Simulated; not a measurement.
# hypothetical RbGdBr3: parallel and opposed starts

Does hypothetical RbGdBr3 prefer parallel or opposed moments?

Program: an electronic-structure code. Level of theory: PBE with U = 6 eV on Gd f; plane-wave spin-polarised DFT, collinear, default PAW files, relaxation of atoms and cell. Results are calculated unless marked as measured.

## Step 1: The starting structure

The structure is cubic, space group Pm-3m (No. 221). The conventional cell has a = 5.521 Å, b = 5.521 Å, c = 5.521 Å, α = 90.00°, β = 90.00°, γ = 90.00°. Nearest to Rb lie 12 Br at 3.90 Å. Nearest to Gd lie 6 Br at 2.76 Å. Br has 2 Gd at 2.76 Å and 4 Rb at 3.90 Å nearest. invented: CsEuCl3 (Pm-3m) with Gd for Eu, Br for Cl, Rb for Cs. Farther neighbours and most contacts between anions are not listed.

## Step 2: A first, coarse relaxation

Cell and atoms are relaxed together, until forces and stress fall under their thresholds.

input.yaml

```yaml
crystal:
  lattice:
    - [5.520558, 0.0, 0.0]
    - [0.0, 5.520558, 0.0]
    - [0.0, 0.0, 5.520558]
  atoms:
    - { symbol: Rb, position: [0.0, 0.0, 0.0] }
    - { symbol: Gd, position: [0.5, 0.5, 0.5], spin: 7.0 }
    - { symbol: Br, position: [0.5, 0.5, 0.0] }
    - { symbol: Br, position: [0.5, 0.0, 0.5] }
    - { symbol: Br, position: [0.0, 0.5, 0.5] }
magnetization:
  spin_polarized: true
kpoints:
  mp_grid: { grid: [4, 4, 4] }
hamiltonian:
  xc: pbe
  hubbard: { sites: [{ species: Gd, l: f, u_eff: 6.0 }] }
scf:
  occupations: { method: fermi_dirac, width: 0.05 }
  lower_state_search: "off"
relax:
  adjacent_minimum: "off"
  f_tol: 0.05
  max_steps: 40
  cell: { stress_tol: 0.5 }
```

Run with:

```console
> dft run input.yaml --threads 2 --pin off --max-ram 5120MiB --backend cpu --events-out ev --progress --plain --runs-dir out
```

Numbers of over 12 decimals in the logs are rounded to 6 here.

Output:

```text
Rb: projections on atomic orbitals take those of the free atom [Ar 3d10] 4s2 4p6 5s1, of charge +0.00 (hamiltonian.pseudopotentials.projection_atoms); the dataset's partial waves leave at most 2.5e-6 of an orbital's norm unspanned inside its sphere
Gd: projections on atomic orbitals take those of the free atom [Kr 4d10] 4f7 5s2 5p6 5d1 6s2, of charge +0.00 (hamiltonian.pseudopotentials.projection_atoms); the dataset's partial waves leave at most 2.5e-4 of an orbital's norm unspanned inside its sphere
Br: projections on atomic orbitals take those of the free atom [Ar 3d10] 4s2 4p5, of charge +0.00 (hamiltonian.pseudopotentials.projection_atoms); the dataset's partial waves leave at most 2.8e-6 of an orbital's norm unspanned inside its sphere
Engine: dft, aarch64-unknown-linux-gnu
Pseudopotentials: kind: paw
Pseudopotential: Rb, paw, valence charge 9, recommended cutoff 420 eV (normal), Rb.paw
Pseudopotential: Gd, paw, valence charge 18, recommended cutoff 420 eV (normal), Gd.paw
Pseudopotential: Br, paw, valence charge 7, recommended cutoff 420 eV (normal), Br.paw
Functional definition: PBE
  parameter kappa = 0.804
  parameter beta = 0.066725
  exchange = pbe_x(kappa = kappa, mu = beta*pi^2/3)
  correlation = pbe_c(beta = beta)
Crystal: 5 atoms, lattice volume = 168.248 Å³
Basis set: ecut = 420 eV, 3287 PW (Γ), exchange–correlation on 80×80×80 points (8 copies of the dense FFT grid, shifted against one another)
Bands: 33, of which v1, the nominal top of the filled ones, is band 24 counted from 1 (23 counted from 0)
Symmetry: 48 space group operations
Space group: Pm-3m (ITA 221), of the structure as read, at distance tolerance 5.5e-5 Å
Magnetic group: BNS 221.92 (UNI 1594), of the structure as read, at distance tolerance 5.5e-5 Å
k-points: 10 of 64
Non-local potential: Rb, projectors of the file, l = 0: 3, l = 1: 2, l = 2: 2
Non-local potential: Gd, projectors of the file, l = 0: 3, l = 1: 2, l = 2: 2, l = 3: 3
Non-local potential: Br, projectors of the file, l = 0: 2, l = 1: 2, l = 2: 2
PAW form: soft (Blöchl's): semilocal exchange-correlation on the pseudo side does not see the compensation charge
PAW one-centre angular grid: Rb, 110 points (default); XC on 64 Gauss nodes
PAW one-centre angular grid: Gd, 590 points (default); XC on 64 Gauss nodes
PAW one-centre angular grid: Br, 110 points (default); XC on 64 Gauss nodes
Initial density: superposition of atomic densities (chi_scale 0.1, normalization cell, long waves kept (reshape's long-wave potential 0.00 eV rms))
Starting moments: Σ|m| = 7 μB on 1 of 5 sites
Initial wavefunctions: pseudopotential atomic-orbital guess
Functional: x = pbe(κ = 0.804, μ = 0.219515), c = pbe(β = 0.066725)
SCF iter   1: F=—  HF=-20957.976631 eV  |F-HF|=—  |Δ(HF+E_count)|=         —  Δρ=1.20e-1 (↑1.20e-1 ↓5.90e-2)  dr2=2.76e1  dr2_m=9.96e0  M=5.998 μB ∫|m|=6.100 μB  β_m=0.30  ethr=3.10e-3  ⟨swp⟩=7.8  Hψ=2987  notcnv=0
preconditioner: auto → Resta (q_TF=auto, 2.214 Å⁻¹)  ε∞=4.6  [insulator: Δε(μ)=0.220 eV  Ē_g=9.335 eV  σ=0.050 eV  W_gap=0.61  n_scr=26 (ndim 8)  ℏωp=17.6 eV  f_vac=0.002  D(μ)=15.64/eV (n_scr^D=178)  ε∞_Penn≈4.6]
spin=Collinear: Resta preconditioning applied to the charge; magnetization (m = ρ↑ − ρ↓) channel mixes plain (no charge-response kernel on spin).
SCF iter   2: F=—  HF=-20956.655820 eV  |F-HF|=—  |Δ(HF+E_count)|=    1.32e0  Δρ=1.15e-1 (↑7.13e-2 ↓1.15e-1)  dr2=2.59e0  dr2_m=1.32e1  M=7.966 μB ∫|m|=8.047 μB  β_m=1.00  ethr=3.10e-3  ⟨swp⟩=5.2  Hψ=1966  notcnv=0  defer=38
preconditioner: auto → Kerker (q_TF=auto, 2.214 Å⁻¹)  [metal: Δε(μ)=0.101 eV  Ē_g=10.783 eV  σ=0.050 eV  W_gap=0.47  n_scr=26 (ndim 8)  ℏωp=17.6 eV  f_vac=0.003  D(μ)=1.10/eV (n_scr^D=0)]
spin=Collinear: Kerker preconditioning applied to the charge; magnetization (m = ρ↑ − ρ↓) channel mixes plain (no charge-response kernel on spin).
[...]
SCF iter  15: F=—  HF=-20956.774634 eV  |F-HF|=—  |Δ(HF+E_count)|=   3.09e-6  Δρ=5.04e-6 (↑5.01e-6 ↓5.04e-6)  dr2=5.28e-7  dr2_m=4.32e-10  M=7.916 μB ∫|m|=7.981 μB  β_m=0.97  ethr=7.89e-9  ⟨swp⟩=2.0  Hψ=1121  notcnv=0  defer=11
SCF iter  16: F=-20956.774634 eV  HF=-20956.774634 eV  |F-HF|=2.87e-8  |Δ(HF+E_count)|=   2.53e-7  Δρ=1.88e-6 (↑1.88e-6 ↓1.88e-6)  dr2=7.31e-8  dr2_m=5.71e-10  M=7.916 μB ∫|m|=7.981 μB  ethr=2.08e-10  ⟨swp⟩=3.0  Hψ=2564  notcnv=0
SCF 1 converged in 16 iterations: F = -20956.774634 eV  dr2 = 7.31e-8
[...]
relax step   1: F+E_penalty+E_count = -20956.77463386 eV  Δ(F+E_penalty+E_count) = +0.000e0 eV  max|allowed force component| = 1.611e-29 eV/Å  Δτ_max = 0.0000 Å  P = +3.985 GPa  Ω = 168.248 Å³  (16 SCF iters, dr2 threshold 1.00e-7 eV, accepted)
[...]
relax step   2: F+E_penalty+E_count = -20957.01133243 eV  Δ(F+E_penalty+E_count) = -2.367e-1 eV  max|allowed force component| = 8.112e-30 eV/Å  Δτ_max = 0.0000 Å  P = +0.669 GPa  Ω = 185.647 Å³  energy of the carried Pulay correction = -1.360e-3 eV  (7 SCF iters, dr2 threshold 5.00e-7 eV, accepted)
[...]
relax step   4: F+E_penalty+E_count = -20957.02282936 eV  Δ(F+E_penalty+E_count) = -2.154e-3 eV  max|allowed force component| = 2.794e-29 eV/Å  Δτ_max = 0.0000 Å  P = +0.136 GPa  Ω = 189.603 Å³  stress off target by 1.36e-1 GPa  SCF on the basis re-selected at this cell (its energy is not comparable with the rows above)  (5 SCF iters)
basis re-selected at this cell: Δ(F+E_penalty+E_count) = -2.154e-3 eV, ΔP = +0.014 GPa vs the last step (what re-selecting the basis moved, of the pressure what is left beyond the Pulay correction that the steps carried, after the strain that the cell walked since its last selection, with what the two solves' SCF thresholds leave and, on support functions, any second-order correction that the steps lacked; it is no m [...]
SCF converged after 5 iterations
Magnetization: 7.9683 μB (27.9841 up, 20.0159 down)
Absolute magnetization: 8.0529 μB (∫|ρ↑−ρ↓|, with the PAW one-centre terms)
Spin contamination: 0.0121 ħ² per cell (⟨S²⟩ above its minimum at these occupations)
Per-site moments (μB) at R_I (Å): [(0.00586861, 1.675679), (7.383021, 1.184884), (-0.0054889, 1.184884), (-0.0054889, 1.184884), (-0.0054889, 1.184884)]
Free energy (F): -20957.022829 eV
Harris-Foulkes:  -20957.022829 eV  (|F-HF|=3.09e-9)
Internal energy: -20957.010084 eV  (E = F + TS)
E sigma→0 (E₀):  -20957.016457 eV
Entropy (-TS):   -0.012745 eV (-2.549 meV/atom)
Fermi energy:    6.871563 eV
--- Per-component energies (eV) ---
  E_band       = -315.556770
  E_kinetic    = 1000.621904
  E_local      = -4494.292719  (includes V_loc(G=0)·N_el)
  E_nonlocal   = 667.678677
  E_hartree    = 1703.649149
  E_xc         = -1160.084241
  E_vxc        = -704.008735  (∫ρ·V_xc dr)
  E_hubbard    = 0.065811  (on-site DFT+U / exact-exchange correction)
  E_vhub       = -20.924693  (the Hubbard potential's part of the band-sum identity)
  E_paw        = -15804.697465  (= ΣΔE_a)
  E_vpaw       = -171.930070  (= ΣTr[D̂ρ^β])
  E_aug_tail   = -0.000001  (compensation charges beyond the density's cutoff)
  E_ewald      = -2869.951201
  E_smearing   = -0.012745  (= −TS)
  E_closure    = -0.000000  (closes the sum)
  Σ components = -20957.022829   (vs F -20957.022829, Δ=0.00e0)
--- Forces (eV/Å), atoms counted from 1 ---
  atom   1  Rb    -0.00000000    -0.00000000     0.00000000
  atom   2  Gd     0.00000000     0.00000000    -0.00000000
  atom   3  Br     0.00000000     0.00000000     0.00000000
  atom   4  Br     0.00000000     0.00000000    -0.00000000
  atom   5  Br     0.00000000     0.00000000     0.00000000
  max |Σ_I F_I| component: 3.91e-29 eV/Å
--- Stress (GPa, compression-positive) ---
        0.135540      -0.000000      -0.000000
       -0.000000       0.135540      -0.000000
       -0.000000      -0.000000       0.135540
  P = ⅓ Tr σ = 0.1355 GPa (1.355 kbar)
Occupation matrices written to <dir>
--- Relaxed structure (3 steps of the walk, 3 accepted, 1 SCFs on fresh bases) ---
  F+E_penalty+E_count = -20957.02282936 eV   max|allowed force component| = 2.794e-29 eV/Å   (the final SCF, on the basis selected at the relaxed cell)
  cell:  # Å, volume = 189.6031 Å³
    - [5.744891, 0, 0]
    - [0, 5.744891, 0]
    - [0, 0, 5.744891]
  atoms:
    - { symbol: Rb, position: [0, 0, 0] }
    - { symbol: Gd, position: [0.5, 0.5, 0.5] }
    - { symbol: Br, position: [0.5, 0.5, 0] }
    - { symbol: Br, position: [0.5, 0, 0.5] }
    - { symbol: Br, position: [0, 0.5, 0.5] }
```

Run time: 16 s. Hardware: 2 threads of Arm Neoverse V2, shared host; peak memory 0.56 GiB.

Relaxation path:

| step | energy less that of the first step (eV) | largest force component (eV/Å) | pressure (GPa) | volume (Å³) |
| --- | --- | --- | --- | --- |
| 1 | 0.0000 | 0.0000 | 3.98 | 168.25 |
| 2 | -0.2367 | 0.0000 | 0.67 | 185.65 |
| 3 | -0.2460 | 0.0000 | 0.12 | 189.60 |
| 4* | -0.2482 | 0.0000 | 0.14 | 189.60 |

Relaxation steps marked * repeat the geometry before them on a plane-wave basis chosen anew for their cell, so energy and pressure can jump there.

Forces are held to the 48 operations that the run works with; a distortion that breaks them can't arise in this run.

| conventional cell, symmetrised | before | after | change |
| --- | --- | --- | --- |
| a (Å) | 5.521 | 5.745 | +4.1 % |
| b (Å) | 5.521 | 5.745 | +4.1 % |
| c (Å) | 5.521 | 5.745 | +4.1 % |
| volume (Å³/atom) | 33.65 | 37.92 | +12.7 % |

The relaxed structure:

```cif
data_structure
_symmetry_space_group_name_H-M 'P 1'
_symmetry_Int_Tables_number 1
_cell_length_a 5.7449
_cell_length_b 5.7449
_cell_length_c 5.7449
_cell_angle_alpha 90.000
_cell_angle_beta 90.000
_cell_angle_gamma 90.000
_cell_volume 189.60
loop_
_atom_site_label
_atom_site_type_symbol
_atom_site_fract_x
_atom_site_fract_y
_atom_site_fract_z
_atom_site_occupancy
Rb1 Rb 0.00000 0.00000 0.00000 1
Gd2 Gd 0.50000 0.50000 0.50000 1
Br3 Br 0.50000 0.50000 0.00000 1
Br4 Br 0.50000 0.00000 0.50000 1
Br5 Br 0.00000 0.50000 0.50000 1
```

The relaxation ends with a pressure of 0.14 GPa.

## Step 3: Relaxation

This relaxation starts from the cell in which the run before ended, with a plane-wave basis chosen for that cell.

input.yaml, the sections that differ from step 2:

```yaml
crystal:
  lattice:
    - [5.74489082, 0.0, 0.0]
    - [0.0, 5.74489082, 0.0]
    - [0.0, 0.0, 5.74489082]
  atoms:
    - { symbol: Rb, position: [0.0, 0.0, 0.0] }
    - { symbol: Gd, position: [0.5, 0.5, 0.5], spin: 7.0 }
    - { symbol: Br, position: [0.5, 0.5, 0.0] }
    - { symbol: Br, position: [0.5, 0.0, 0.5] }
    - { symbol: Br, position: [0.0, 0.5, 0.5] }
relax:
  adjacent_minimum: "off"
  f_tol: 0.01
  max_steps: 60
  cell: {}
# magnetization, kpoints, hamiltonian, scf: as in step 2
```

Output:

```text
[...]
Crystal: 5 atoms, lattice volume = 189.603 Å³
Basis set: ecut = 420 eV, 3743 PW (Γ), exchange–correlation on 80×80×80 points (8 copies of the dense FFT grid, shifted against one another)
Bands: 33, of which v1, the nominal top of the filled ones, is band 24 counted from 1 (23 counted from 0)
Symmetry: 48 space group operations
[...]
k-points: 10 of 64
[...]
Starting moments: Σ|m| = 7 μB on 1 of 5 sites
[...]
SCF iter   1: F=—  HF=-20958.389122 eV  |F-HF|=—  |Δ(HF+E_count)|=         —  Δρ=1.13e-1 (↑1.13e-1 ↓5.31e-2)  dr2=4.65e1  dr2_m=6.77e0  M=5.734 μB ∫|m|=5.765 μB  β_m=0.30  ethr=3.10e-3  ⟨swp⟩=8.3  Hψ=2941  notcnv=0
[...]
SCF iter  16: F=-20957.022829 eV  HF=-20957.022829 eV  |F-HF|=2.02e-9  |Δ(HF+E_count)|=   1.46e-7  Δρ=8.45e-7 (↑7.43e-7 ↓8.45e-7)  dr2=8.33e-9  dr2_m=2.11e-10  M=7.968 μB ∫|m|=8.054 μB  ethr=2.08e-10  ⟨swp⟩=4.5  Hψ=2095  notcnv=0
SCF 1 converged in 16 iterations: F = -20957.022829 eV  dr2 = 8.33e-9
[...]
relax step   1: F+E_penalty+E_count = -20957.02282935 eV  Δ(F+E_penalty+E_count) = +0.000e0 eV  max|allowed force component| = 8.571e-29 eV/Å  Δτ_max = 0.0000 Å  P = +0.136 GPa  Ω = 189.603 Å³  (16 SCF iters, dr2 threshold 1.00e-7 eV, accepted)
[...]
relax step   2: F+E_penalty+E_count = -20957.02317126 eV  Δ(F+E_penalty+E_count) = -3.419e-4 eV  max|allowed force component| = 1.835e-29 eV/Å  Δτ_max = 0.0000 Å  P = +0.050 GPa  Ω = 190.275 Å³  energy of the carried Pulay correction = -4.672e-5 eV  (5 SCF iters, dr2 threshold 4.59e-8 eV, accepted)
[...]
relax step   3: F+E_penalty+E_count = -20957.02323376 eV  Δ(F+E_penalty+E_count) = -6.250e-5 eV  max|allowed force component| = 1.004e-29 eV/Å  Δτ_max = 0.0000 Å  P = +0.050 GPa  Ω = 190.275 Å³  stress off target by 4.99e-2 GPa  SCF on the basis re-selected at this cell (its energy is not comparable with the rows above)  (6 SCF iters)
[...]
SCF converged after 6 iterations
Magnetization: 7.9683 μB (27.9842 up, 20.0158 down)
Absolute magnetization: 8.0534 μB (∫|ρ↑−ρ↓|, with the PAW one-centre terms)
[...]
Per-site moments (μB) at R_I (Å): [(0.00587311, 1.677657), (7.384876, 1.186282), (-0.00563593, 1.186282), (-0.00563593, 1.186282), (-0.00563593, 1.186282)]
Free energy (F): -20957.023234 eV
[...]
Internal energy: -20957.010315 eV  (E = F + TS)
E sigma→0 (E₀):  -20957.016774 eV
Entropy (-TS):   -0.012919 eV (-2.584 meV/atom)
Fermi energy:    6.836923 eV
[...]
--- Stress (GPa, compression-positive) ---
        0.049856      -0.000000       0.000000
        0.000000       0.049856       0.000000
        0.000000       0.000000       0.049856
  P = ⅓ Tr σ = 0.0499 GPa (0.499 kbar)
Occupation matrices written to <dir>
--- Relaxed structure (2 steps of the walk, 2 accepted, 1 SCFs on fresh bases) ---
[...]
cell:  # Å, volume = 190.2753 Å³
    - [5.751672, 0, 0.0]
    - [0, 5.751672, 0.0]
    - [0.0, 0.0, 5.751672]
  atoms:
    - { symbol: Rb, position: [0, 0, 0] }
    - { symbol: Gd, position: [0.5, 0.5, 0.5] }
    - { symbol: Br, position: [0.5, 0.5, 0] }
    - { symbol: Br, position: [0.5, 0, 0.5] }
    - { symbol: Br, position: [0, 0.5, 0.5] }
```

Elapsed: 13 s, on 2 threads; peak memory 0.56 GiB; 25 s of CPU time.

The steps of the relaxation:

| step | energy less that of the first step (eV) | largest force component (eV/Å) | pressure (GPa) | volume (Å³) |
| --- | --- | --- | --- | --- |
| 1 | 0.0000 | 0.0000 | 0.14 | 189.60 |
| 2 | -0.0003 | 0.0000 | 0.05 | 190.28 |
| 3* | -0.0004 | 0.0000 | 0.05 | 190.28 |

Relaxation steps marked * repeat the geometry before them on a plane-wave basis chosen anew for their cell, so energy and pressure can jump there.

Forces are held to the 48 operations that the run works with; a distortion that breaks them can't arise in this run.

| conventional cell, symmetrised | before | after | change |
| --- | --- | --- | --- |
| a (Å) | 5.745 | 5.752 | +0.1 % |
| b (Å) | 5.745 | 5.752 | +0.1 % |
| c (Å) | 5.745 | 5.752 | +0.1 % |
| volume (Å³/atom) | 37.92 | 38.06 | +0.4 % |

## Step 4: Run 1 (ferro +)

The first start has every moment pointing the same way.

input.yaml, the sections that differ from step 3:

```yaml
crystal:
  lattice:
    - [5.75167241, 0.0, 0.0]
    - [0.0, 5.75167241, 0.0]
    - [0.0, 0.0, 5.75167241]
  atoms:
    - { symbol: Rb, position: [0.0, 0.0, 0.0] }
    - { symbol: Gd, position: [0.5, 0.5, 0.5], spin: 7.0 }
    - { symbol: Br, position: [0.5, 0.5, 0.0] }
    - { symbol: Br, position: [0.5, 0.0, 0.5] }
    - { symbol: Br, position: [0.0, 0.5, 0.5] }
checkpoint:
  write: ground.run
  compress: false
  write_wavefunctions: false
  write_every: 100000
# magnetization, kpoints, hamiltonian, scf: as in step 3
# relax: removed
```

Output:

```text
[...]
Crystal: 5 atoms, lattice volume = 190.275 Å³
Basis set: ecut = 420 eV, 3743 PW (Γ)
Bands: 33, of which v1, the nominal top of the filled ones, is band 24 counted from 1 (23 counted from 0)
Symmetry: 48 space group operations
[...]
k-points: 10 of 64
[...]
Starting moments: Σ|m| = 7 μB on 1 of 5 sites
[...]
SCF iter   1: F=—  HF=-20958.397159 eV  |F-HF|=—  |Δ(HF+E_count)|=         —  Δρ=1.13e-1 (↑1.13e-1 ↓5.35e-2)  dr2=4.76e1  dr2_m=6.63e0  M=5.717 μB ∫|m|=5.747 μB  β_m=0.30  ethr=3.10e-3  ⟨swp⟩=8.3  Hψ=2939  notcnv=0
[...]
SCF iter  14: F=-20957.023400 eV  HF=-20957.023400 eV  |F-HF|=3.32e-8  |Δ(HF+E_count)|=   1.20e-6  Δρ=2.25e-6 (↑2.06e-6 ↓2.25e-6)  dr2=6.96e-8  dr2_m=1.21e-9  M=7.968 μB ∫|m|=8.054 μB  ethr=2.08e-10  ⟨swp⟩=6.8  Hψ=3136  notcnv=0
SCF 1 converged in 14 iterations: F = -20957.023400 eV  dr2 = 6.96e-8
[...]
SCF converged after 14 iterations
Magnetization: 7.9683 μB (27.9842 up, 20.0158 down)
Absolute magnetization: 8.0534 μB (∫|ρ↑−ρ↓|, with the PAW one-centre terms)
[...]
Per-site moments (μB) at R_I (Å): [(0.00587219, 1.677657), (7.384862, 1.186282), (-0.00562814, 1.186282), (-0.00562814, 1.186282), (-0.00562814, 1.186282)]
Free energy (F): -20957.023400 eV
[...]
Internal energy: -20957.010483 eV  (E = F + TS)
E sigma→0 (E₀):  -20957.016941 eV
Entropy (-TS):   -0.012917 eV (-2.583 meV/atom)
Fermi energy:    6.837005 eV
[...]
Occupation matrices written to <dir>
```

The job ended after 6.3 s (2 threads; peak memory 0.51 GiB).

Site moment by atom:

| atom | site moment (μB) |
| --- | --- |
| Rb1 | 0.01 |
| Gd2 | 7.38 |
| Br3 | -0.01 |
| Br4 | -0.01 |
| Br5 | -0.01 |

The run ends ferromagnetic, with moments up to 7.38 μB.

[end of part 1 of 2]

[Logs and program files are shortened in this print: banners, set-up blocks, solver, clock and traceback lines can be left out without a mark of their own.]

[Logs are printed without paths, hosts, clocks, repeated set-up lines and the standing remarks that a program may print on its own settings, such as how far it seeks lower states.]

[Hosts, paths, dates, database ids (printed as entryN), source tags and the programs' standing remarks are cut or masked in the printed files.]

[Where a cell is said to come from a database of computed structures, the database is the Materials Project.]
